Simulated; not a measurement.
# The valence band of Pb2Bi2Te2S3 as photoemission sees it, part 2 of 2

What would valence photoemission of Pb2Bi2Te2S3 look like, and what sets its shape?

DFT, r2SCAN, plane-wave PAW, default files, scalar-relativistic (the session's first sound run).

So far. Step 2 (The base run): At this level the gap is 0.63 eV on the path.

## 4. With PBEsol

This step: DFT, PBEsol, plane-wave PAW, default files, scalar-relativistic.

The run is repeated with PBEsol on the same cell, to see how much the levels hang on the functional.

Input file input.yaml:

```yaml
crystal:
  lattice:
    - [4.25788, 0.0, 0.0]
    - [-2.12894, 3.6874322463, 0.0]
    - [0.0, 0.0, 16.9431]
  atoms:
    - { symbol: Bi, position: [0.0, 0.0, 0.80523] }
    - { symbol: Bi, position: [0.0, 0.0, 0.19477] }
    - { symbol: Pb, position: [0.6666666667, 0.3333333333, 0.39877] }
    - { symbol: Pb, position: [0.3333333333, 0.6666666667, 0.60123] }
    - { symbol: Te, position: [0.6666666667, 0.3333333333, 0.0894] }
    - { symbol: Te, position: [0.3333333333, 0.6666666667, 0.9106] }
    - { symbol: S, position: [0.0, 0.0, 0.5] }
    - { symbol: S, position: [0.6666666667, 0.3333333333, 0.70183] }
    - { symbol: S, position: [0.3333333333, 0.6666666667, 0.29817] }
kpoints:
  mp_grid: { grid: [6, 6, 2] }
  band_path:
    path:
      - [[0.0, 0.0, 0.0], [0.5, 0.0, 0.0], [0.333333, 0.333333, 0.0], [0.0, 0.0, 0.0], [0.0, 0.0, 0.5], [0.5, 0.0, 0.5], [0.333333, 0.333333, 0.5], [0.0, 0.0, 0.5]]
      - [[0.5, 0.0, 0.5], [0.5, 0.0, 0.0]]
      - [[0.333333, 0.333333, 0.5], [0.333333, 0.333333, 0.0]]
    npoints: 10
scf:
  occupations: { method: fermi_dirac, width: 0.02 }
  n_extra_bands: 22
hamiltonian:
  xc: pbesol
  pseudopotentials: { kind: paw }
output:
  forces: true
  stress: true
  dos:
    projected: true
    de: 0.05
    e_range: [-30, 12]
    nscf_kmesh: { grid: [12, 12, 4] }
  fatbands: true
```

The run is started by

```console
dft run input.yaml --threads 4 --pin off --max-ram 12288MiB --backend cpu --events-out ev --progress --plain --runs-dir out
```

It took 51 s on 4 threads of Arm Neoverse V1, shared host; peak memory 1.3 GiB.

This step gave:

- free energy: -64455.1730 eV
- Fermi energy: 8.309 eV
- pressure: -1.722 GPa
- gap on the k-mesh: 0.2984 eV
- gap on the path: 0.2984 eV
- least direct gap on the path: 0.2984 eV

Electronic bands along the path, in eV, zero at the valence-band maximum; v1 is the highest filled band, c1 the lowest empty one:

```
    point     v4     v3     v2     v1    c1    c2    c3    c4
        Γ  -0.87  -0.81  -0.81   0.00  0.30  1.25  1.45  1.45
  halfway  -1.36  -1.07  -0.73  -0.39  1.05  1.63  1.97  2.24
        M  -1.48  -1.43  -1.18  -0.63  1.06  1.64  1.81  2.23
  halfway  -1.40  -1.36  -1.01  -0.59  1.17  1.88  2.14  2.40
        K  -1.81  -0.80  -0.78  -0.78  1.63  1.63  1.97  3.21
  halfway  -1.23  -1.09  -0.63  -0.56  1.43  1.59  1.96  2.36
        Γ  -0.87  -0.81  -0.81   0.00  0.30  1.25  1.45  1.45
  halfway  -0.82  -0.82  -0.74  -0.18  0.50  1.14  1.49  1.49
        A  -0.82  -0.82  -0.59  -0.35  0.71  0.96  1.58  1.58
  halfway  -1.27  -1.08  -0.94  -0.57  1.29  1.59  2.13  2.26
        L  -1.70  -1.48  -1.22  -0.47  0.78  1.87  1.96  2.27
  halfway  -1.82  -1.29  -0.76  -0.72  1.52  1.68  2.08  2.36
        H  -1.27  -1.27  -1.15  -1.15  1.93  1.93  2.31  2.66
  halfway  -1.08  -1.00  -0.92  -0.71  1.77  1.80  1.87  1.91
        A  -0.82  -0.82  -0.59  -0.35  0.71  0.96  1.58  1.58
jump to L  -1.70  -1.48  -1.22  -0.47  0.78  1.87  1.96  2.27
  halfway  -1.65  -1.28  -1.19  -0.59  0.94  1.67  1.97  2.13
        M  -1.48  -1.43  -1.18  -0.63  1.06  1.64  1.81  2.23
jump to H  -1.27  -1.27  -1.15  -1.15  1.93  1.93  2.31  2.66
  halfway  -1.63  -0.94  -0.94  -0.94  1.76  1.76  2.10  2.94
        K  -1.81  -0.80  -0.78  -0.78  1.63  1.63  1.97  3.21
```

Of the projections kept (Bi s, Bi p, Pb s, Pb p, Te s, Te p, S s, S p, not projected), the largest for each band there; the rest of the weight can lie on other orbitals:

```csv
point,v4,v3,v2,v1,c1,c2,c3,c4
Γ,S p 0.41,Te p 0.67,Te p 0.67,Te p 0.46,Pb p 0.37,Bi p 0.36,Bi p 0.53,Bi p 0.53
M,S p 0.55,Te p 0.51,Te p 0.39,S p 0.51,Pb p 0.38,Bi p 0.45,Bi p 0.39,Pb p 0.49
K,Te p 0.43,S p 0.51,S p 0.58,S p 0.58,Bi p 0.41,Bi p 0.41,Pb p 0.45,Bi p 0.37
Γ,S p 0.41,Te p 0.67,Te p 0.67,Te p 0.46,Pb p 0.37,Bi p 0.36,Bi p 0.53,Bi p 0.53
A,Te p 0.67,Te p 0.67,S p 0.56,Te p 0.36,Te p 0.41,Bi p 0.48,Bi p 0.63,Bi p 0.63
L,S p 0.34,S p 0.44,S p 0.47,S p 0.47,Pb p 0.38,Bi p 0.39,Bi p 0.34,Pb p 0.37
```

The two runs compared:

```csv
quantity,this run,base run,difference
gap on the path (eV),0.2984,0.6253,-0.327
least direct gap on the path (eV),0.2984,0.6253,-0.327
gap on the k-mesh (eV),0.29844,0.62532,-0.327
```

One result that differs is the gap on the path, 0.298 eV against 0.625 eV.

## 5. With LDA

This step: DFT, LDA, plane-wave PAW, default files, scalar-relativistic.

The run is repeated with LDA on the same cell, to see how much the levels hang on the functional.

Edit input.yaml of step 4 so:

```diff
@@ -27,3 +27,3 @@
 hamiltonian:
-  xc: pbesol
+  xc: lda
   pseudopotentials: { kind: paw }
```

Wall time 53 s (4 threads); peak memory 1.3 GiB; 3.5 min of CPU time.

Numbers from this step:

```yaml
free_energy: -63642.7945 eV
fermi_energy: 8.108 eV
pressure: -3.146 GPa
gap_on_the_k_mesh: 0.2725 eV
share_of_occupied_states_in_no_projected_shell: 0.0033 of the occupied states in the window
gap_on_the_path: 0.2725 eV
least_direct_gap_on_the_path: 0.2725 eV
```

The electronic bands at the labelled points (eV, zero at the valence-band maximum; v1 is the highest filled band, c1 the lowest empty one):

```
    point     v4     v3     v2     v1    c1    c2    c3    c4
        Γ  -0.87  -0.80  -0.80   0.00  0.27  1.24  1.42  1.42
  halfway  -1.34  -1.04  -0.72  -0.38  1.02  1.61  1.94  2.22
        M  -1.45  -1.41  -1.17  -0.63  1.05  1.62  1.79  2.20
  halfway  -1.37  -1.34  -0.99  -0.59  1.15  1.85  2.11  2.38
        K  -1.80  -0.78  -0.76  -0.76  1.60  1.60  1.93  3.18
  halfway  -1.22  -1.06  -0.61  -0.54  1.39  1.55  1.94  2.32
        Γ  -0.87  -0.80  -0.80   0.00  0.27  1.24  1.42  1.42
  halfway  -0.80  -0.80  -0.74  -0.18  0.48  1.12  1.47  1.47
        A  -0.81  -0.81  -0.59  -0.36  0.70  0.94  1.56  1.56
  halfway  -1.25  -1.05  -0.93  -0.57  1.27  1.57  2.10  2.23
        L  -1.69  -1.46  -1.18  -0.46  0.76  1.84  1.95  2.25
  halfway  -1.80  -1.28  -0.74  -0.70  1.49  1.66  2.06  2.34
        H  -1.27  -1.24  -1.13  -1.13  1.91  1.91  2.28  2.64
  halfway  -1.07  -0.98  -0.90  -0.70  1.75  1.77  1.84  1.88
        A  -0.81  -0.81  -0.59  -0.36  0.70  0.94  1.56  1.56
jump to L  -1.69  -1.46  -1.18  -0.46  0.76  1.84  1.95  2.25
  halfway  -1.62  -1.25  -1.17  -0.59  0.92  1.65  1.95  2.11
        M  -1.45  -1.41  -1.17  -0.63  1.05  1.62  1.79  2.20
jump to H  -1.27  -1.24  -1.13  -1.13  1.91  1.91  2.28  2.64
  halfway  -1.62  -0.92  -0.92  -0.92  1.74  1.74  2.07  2.91
        K  -1.80  -0.78  -0.76  -0.76  1.60  1.60  1.93  3.18
```

Of the projections kept (Bi s, Bi p, Pb s, Pb p, Te s, Te p, S s, S p, not projected), the largest for each band there; the rest of the weight can lie on other orbitals:

| point | v4 | v3 | v2 | v1 | c1 | c2 | c3 | c4 |
| --- | --- | --- | --- | --- | --- | --- | --- | --- |
| Γ | S p 0.41 | Te p 0.67 | Te p 0.67 | Te p 0.46 | Pb p 0.37 | Bi p 0.35 | Bi p 0.52 | Bi p 0.52 |
| M | S p 0.56 | Te p 0.51 | Te p 0.39 | S p 0.51 | Pb p 0.38 | Bi p 0.45 | Bi p 0.39 | Pb p 0.49 |
| K | Te p 0.43 | S p 0.52 | S p 0.58 | S p 0.58 | Bi p 0.41 | Bi p 0.41 | Pb p 0.45 | Bi p 0.37 |
| Γ | S p 0.41 | Te p 0.67 | Te p 0.67 | Te p 0.46 | Pb p 0.37 | Bi p 0.35 | Bi p 0.52 | Bi p 0.52 |
| A | Te p 0.66 | Te p 0.66 | S p 0.56 | Te p 0.35 | Te p 0.42 | Bi p 0.48 | Bi p 0.63 | Bi p 0.63 |
| L | S p 0.34 | S p 0.45 | S p 0.48 | S p 0.47 | Pb p 0.38 | Bi p 0.39 | Bi p 0.34 | Pb p 0.37 |

Maxima picked by a test of local sharpness, so broad peaks and shoulders can be missing; peaks within 0.45 eV of a curve's cut are left out. Valence peaks, by row:

```
photon energy (eV)  binding energy (eV)  height (% of the maximum within 13 eV)  main shell  its share (%)
              21.2                9.914                                   10.11       Bi 6s          50.97
              21.2                7.914                                   19.28       Pb 6s          54.35
              21.2                4.314                                   48.36       Bi 6p          34.43
              21.2                3.164                                   99.43        S 3p           40.9
              21.2                2.314                                   97.74        S 3p          47.21
              21.2                1.214                                     100       Te 5p          47.24
              21.2               0.8138                                   86.49       Te 5p          45.23
               100                22.86                                    3560       Bi 5d          99.98
               100                16.61                                    2836       Pb 5d          99.83
               100                11.91                                    80.4        S 3s          86.61
               100                11.36                                   52.06        S 3s          58.91
               100                9.914                                   18.36       Te 5s          57.63
               100                7.864                                   29.35        S 3p             46
               100                4.314                                   36.31        S 3p          77.05
               100                3.114                                   90.63        S 3p          82.94
               100                2.264                                     100        S 3p          85.51
               100                1.214                                   87.34        S 3p          80.69
               100               0.7638                                   81.17        S 3p          82.75
              1487                22.86                                    4444       Bi 5d          99.97
              1487                16.61                                    3869       Pb 5d          99.91
              1487                11.86                                     100        S 3s          74.78
              1487                11.31                                   93.97       Te 5s          37.14
              1487                9.914                                   46.28       Te 5s          59.39
              1487                7.864                                   46.61       Pb 6s          69.75
              1487                4.314                                   31.16       Te 5p          33.47
              1487                3.164                                   64.28       Te 5p          33.77
              1487                2.264                                   65.25       Te 5p          38.28
              1487                1.214                                    75.4       Te 5p          56.75
              1487               0.8138                                   66.56       Te 5p          53.24
              9252                22.86                                    2249       Bi 5d          99.97
              9252                16.61                                    1890       Pb 5d          99.91
              9252                11.81                                   63.12        S 3s           49.8
              9252                11.26                                     100       Te 5s          43.16
              9252                9.914                                   60.81       Te 5s          55.63
              9252                7.864                                   63.76       Pb 6s          88.74
              9252                4.364                                   26.31       Bi 6p          47.71
              9252                3.214                                   47.32       Bi 6p          39.95
              9252                2.464                                   42.98       Te 5p          36.51
              9252                1.214                                   48.98       Te 5p          57.18
              9252               0.7638                                   45.27       Te 5p          50.38
```

Spectra as before, but with a recipe of its own (widths, and in some runs the light), which changes peak heights and what is resolved: Gaussian 0.3 eV, Lorentzian 0.05 eV plus 0 times the binding energy, unpolarised light, analyser at 54.7°, Fermi edge at 20 K; some photon energies differ too.

The two runs compared:

```csv
quantity,this run,base run,difference
gap on the path (eV),0.2725,0.6253,-0.353
least direct gap on the path (eV),0.2725,0.6253,-0.353
gap on the k-mesh (eV),0.27249,0.62532,-0.353
```

The two runs differ clearly in the gap on the k-mesh: 0.272 eV against 0.625 eV.

## 6. Results

```
least gap on the mesh and the path                           : 0.63 eV
strongest listed peak within 13 eV of the zero, at 1486.7 eV : 12.7 eV binding, mostly S 3s
strongest listed peak within 13 eV of the zero, at 21.2 eV   : 3.3 eV binding, led by S 3p
r²SCAN (96 s on 4 threads)                                   : gap 0.63 eV, highest Al Kα peak within 13 eV at 12.7 eV (S 3s)
PBEsol (51 s on 4 threads)                                   : gap 0.30 eV, highest Al Kα peak within 13 eV at 12.0 eV (S 3s)
LDA (53 s on 4 threads)                                      : gap 0.27 eV, highest Al Kα peak within 13 eV at 11.9 eV (S 3s)
```

In words: Pb2Bi2Te2S3 is an insulator or semiconductor at the base level (gap 0.63 eV), and its valence spectrum changes with photon energy as the shells' cross sections do. At 21.2 eV the valence spectrum has its highest listed peaks within 10.8 eV at 1.4 eV (mixed, Te 5p leading), 2.5 eV (mixed, S 3p leading) and 3.3 eV (mixed, S 3p leading). At 1486.7 eV the valence spectrum has its highest listed peaks within 13 eV at 1.4 eV (Te 5p), 2.5 eV (mixed, Te 5p leading), 3.3 eV (mixed, Te 5p leading), 11.7 eV (mixed, Te 5s leading) and 12.7 eV (S 3s), and the deeper Bi 5d line at 23.8 eV is higher still (without the spin–orbit splitting that a measurement shows). The shell named is the one with most of the intensity, cross sections included, not always the one with most states there. With PBEsol, the gap on the path moves from 0.63 to 0.30 eV. With LDA, the gap on the path moves from 0.63 to 0.27 eV. At 21.2 eV the area is led by S 3p (41 %), at 5950 eV by Bi 5d (44 %), a shell that the model's window at 21.2 eV leaves out. These are Kohn–Sham levels; self-energy shifts and satellites are missing. Semilocal functionals underbind filled localised shells, so the Bi 5d and Pb 5d peak should lie deeper in a measurement, and spin–orbit coupling splits d and f lines of heavy atoms. Each run has its own recipe for the spectra (widths, photon energies, in some runs the light), so peak heights and places can differ between runs for that reason too. Semilocal Kohn–Sham gaps are too small as a rule. Runs of this task that aren't shown: a run on the same cell and settings as one shown. Spin–orbit coupling is left out, which matters for the heavy atoms here.

[Logs are printed without paths, hosts, clocks, repeated set-up lines and the standing remarks that a program may print on its own settings, such as how far it seeks lower states.]

[Hosts, paths, dates, database ids (printed as entryN), source tags and the programs' standing remarks are cut or masked in the printed files.]

[Maps of the electrostatic potential energy from the program leave out the sawtooth potential of an applied field or a dipole correction, so their vacuum need not be flat; work functions include it.]

[Peak lists hold at most the 14 tallest peaks of each spectrum; further lines can be left out.]
